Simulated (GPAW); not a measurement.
**Anisotropy of VS2 monolayer**

Aim: the anisotropy of VS2 monolayer from the Kohn–Sham states of one collinear run.

Main program and level: GPAW 26.7.0; PBE with U = 2.56 eV on V d; plane waves with GPAW's PAW setups, scalar-relativistic.

Report form: the programs' logs are mostly left out.

## Step 1: Starting point

The cell holds 3 atoms: 1 V and 2 S. Its edges and angles: a = 3.270 Å, b = 3.270 Å, c = 17.840 Å, α = 90.0°, β = 90.0°, γ = 120.0°. It derives from VS2. one layer cut from the bulk crystal, unrelaxed, 15 A of vacuum. Vacuum lies along c.

Coordinates:

```cif
data_structure
_symmetry_space_group_name_H-M 'P 1'
_symmetry_Int_Tables_number 1
_cell_length_a 3.2697
_cell_length_b 3.2697
_cell_length_c 17.8405
_cell_angle_alpha 90.000
_cell_angle_beta 90.000
_cell_angle_gamma 120.000
_cell_volume 165.17
loop_
_atom_site_label
_atom_site_type_symbol
_atom_site_fract_x
_atom_site_fract_y
_atom_site_fract_z
_atom_site_occupancy
V1 V 0.00000 0.00000 0.50000 1
S2 S 0.33333 0.66667 0.42039 1
S3 S 0.66667 0.33333 0.57961 1
```

## Step 2: The magnetic state

All later steps read the density of this run. A Hubbard U of customary size acts on the open shell; it was not fitted to this crystal.

order1.py reads:

```python
import json
import numpy as np
from ase import Atoms
from ase.parallel import paropen, parprint
from gpaw import GPAW

atoms = Atoms(['V', 'S', 'S'],
    cell=[[3.269665, 0.0, 0.0],
         [-1.634833, 2.831613, 0.0],
         [0.0, 0.0, 17.840478]],
    scaled_positions=[[0.0, 0.0, 0.5],
         [0.333333, 0.666667, 0.420392],
         [0.666667, 0.333333, 0.579608]],
    pbc=True,
    magmoms=[2.0, 0.0, 0.0])
atoms.calc = GPAW(mode={'name': 'pw', 'ecut': 550},
    xc='PBE',
    kpts={'size': (6, 6, 1), 'gamma': True},
    occupations={'name': 'fermi-dirac', 'width': 0.05},
    convergence={'density': 1e-05, 'energy': 1e-05},
    maxiter=200,
    setups={'V': ':d,2.56'},
    symmetry={'tolerance': 1e-4},
    txt='order1.txt')
e = atoms.get_potential_energy(force_consistent=True)
res = {'free_energy': e, 'energy_sigma0': atoms.get_potential_energy(), 'fermi_energy': atoms.calc.get_fermi_level()}
res['moments'] = atoms.get_magnetic_moments().tolist()
res['total'] = atoms.get_magnetic_moment()
parprint('site moments (muB):', np.round(res['moments'], 3))
parprint(f"total moment: {res['total']:.3f} muB")
parprint(f'free energy: {e:.6f} eV')
atoms.calc.write('order1.gpw')
with paropen('results.json', 'w') as f:
    json.dump(res, f)
```

Launch:

```sh
> OMP_NUM_THREADS=1 python3 order1.py > order1.log
```

It took 19 s on 1 MPI rank of AMD EPYC 9R45, shared host; peak memory 0.24 GiB.

Spin moment in the augmentation sphere by atom:

| atom | spin moment in the augmentation sphere (μB) |
| --- | --- |
| V1 | 1.20 |
| S2 | -0.11 |
| S3 | -0.11 |

Read from the output:

```yaml
magnetization: 1.024 μB
final_state: ferromagnetic
```

After 19 cycles the largest moment stands at 1.20 μB.

## Step 3: States for the response

The steps that follow sum over empty states, which the ground-state run does not converge; 29 states a spin are converged here at the frozen density and written with their wave functions.

It starts from the saved density of the lowest of the states tried.

nscf.py reads:

```python
from gpaw import GPAW

calc = GPAW('order1.gpw').fixed_density(
    kpts={'size': (8, 8, 1), 'gamma': True},
    nbands=33,
    convergence={'bands': 29, 'eigenstates': 1e-9},
    eigensolver='ppcg',
    parallel={'domain': 1},
    txt='nscf.txt')
calc.write('nscf.gpw', mode='all')
```

Launch:

```sh
> OMP_NUM_THREADS=1 python3 nscf.py > nscf.log
```

Elapsed: 31 s, on 1 MPI rank; peak memory 0.29 GiB.

## Step 4: Magnetocrystalline anisotropy

Spin–orbit coupling is added in the basis of the saved states for each direction of the moments. The change in the band energy is the anisotropy energy, with no new self-consistent run.

anisotropy.py reads:

```python
import json
import numpy as np
from ase.parallel import paropen, parprint
from gpaw import GPAW
from gpaw.spinorbit import soc_eigenstates

calc = GPAW('nscf.gpw')
angles = [[0.0, -180.0], [90.0, 0.0], [90.0, 90.0], [15.0, 0.0], [30.0, 0.0], [45.0, 0.0], [60.0, 0.0], [75.0, 0.0]]  # theta, phi in degrees
res = {'rows': []}
for scale in [1.0]:
    e0 = None
    for theta, phi in angles:
        soc = soc_eigenstates(calc, n2=29, scale=scale, theta=theta, phi=phi)
        e = soc.calculate_band_energy()
        e0 = e if e0 is None else e0
        orbital = soc.get_orbital_magnetic_moments()
        res['rows'].append([scale, theta, phi, 1000 * (e - e0), orbital.tolist()])
        parprint(f'scale {scale} theta {theta:6.1f} phi {phi:6.1f}  dE = {1000 * (e - e0):9.4f} meV  |L| =', np.round(np.linalg.norm(orbital, axis=1), 4))
with paropen('results.json', 'w') as f:
    json.dump(res, f)
```

Launch:

```sh
> OMP_NUM_THREADS=1 python3 anisotropy.py > anisotropy.log
```

Elapsed: 2.6 s, on 1 MPI rank; peak memory 0.18 GiB.

Directions, in the order of the table: the normal; the first cell vector; the in-plane normal to it; 0.17 of the way from the normal to the first cell vector; 0.33 of the way from the normal to the first cell vector; 0.50 of the way from the normal to the first cell vector; 0.67 of the way from the normal to the first cell vector; 0.83 of the way from the normal to the first cell vector.

Theta from the Cartesian z axis, phi from x; spin up lies along the direction. Anisotropy, by row:

| spin-orbit scale | theta (degrees) | phi (degrees) | band energy less the first direction's (meV a cell) | orbital moment of atom 1 along the direction (μB) | sum of orbital moments along the direction (μB a cell) |
| --- | --- | --- | --- | --- | --- |
| 1 | 0 | -180 | 0 | -0.005513 | -0.004294 |
| 1 | 90 | 0 | -0.3175 | -0.01627 | -0.02047 |
| 1 | 90 | 90 | -0.3174 | -0.01627 | -0.02047 |
| 1 | 15 | 0 | -0.02204 | -0.006231 | -0.005382 |
| 1 | 30 | 0 | -0.08166 | -0.008194 | -0.00835 |
| 1 | 45 | 0 | -0.1618 | -0.01088 | -0.0124 |
| 1 | 60 | 0 | -0.2403 | -0.01357 | -0.01644 |
| 1 | 75 | 0 | -0.297 | -0.01555 | -0.01939 |

## Step 5: What came out

```json
{"state": "ferromagnetic", "largest site moment": "1.20 μB", "spread of the directions' energies": "0.317 meV a cell", "easiest direction tried": "the plane normal to the layer's normal"}
```

In words: About the ferromagnetic state the directions differ by 0.317 meV a cell, with the plane normal to the layer's normal easiest. The anisotropy comes from the force theorem at a frozen potential; it needs a check on a finer mesh, and shape anisotropy is not in it. Under a U a part-filled d shell can order its orbitals; no such lower state was searched for, and the cell's symmetry can forbid it.

[Logs and program files are shortened in this print: banners, set-up blocks, solver, clock and traceback lines can be left out without a mark of their own.]

[Logs are printed without paths, hosts, clocks, repeated set-up lines and the standing remarks that a program may print on its own settings, such as how far it seeks lower states.]

[Hosts, paths, dates, database ids (printed as entryN), source tags and the programs' standing remarks are cut or masked in the printed files.]

[Where a cell is said to come from a database of computed structures, the database is the Materials Project.]
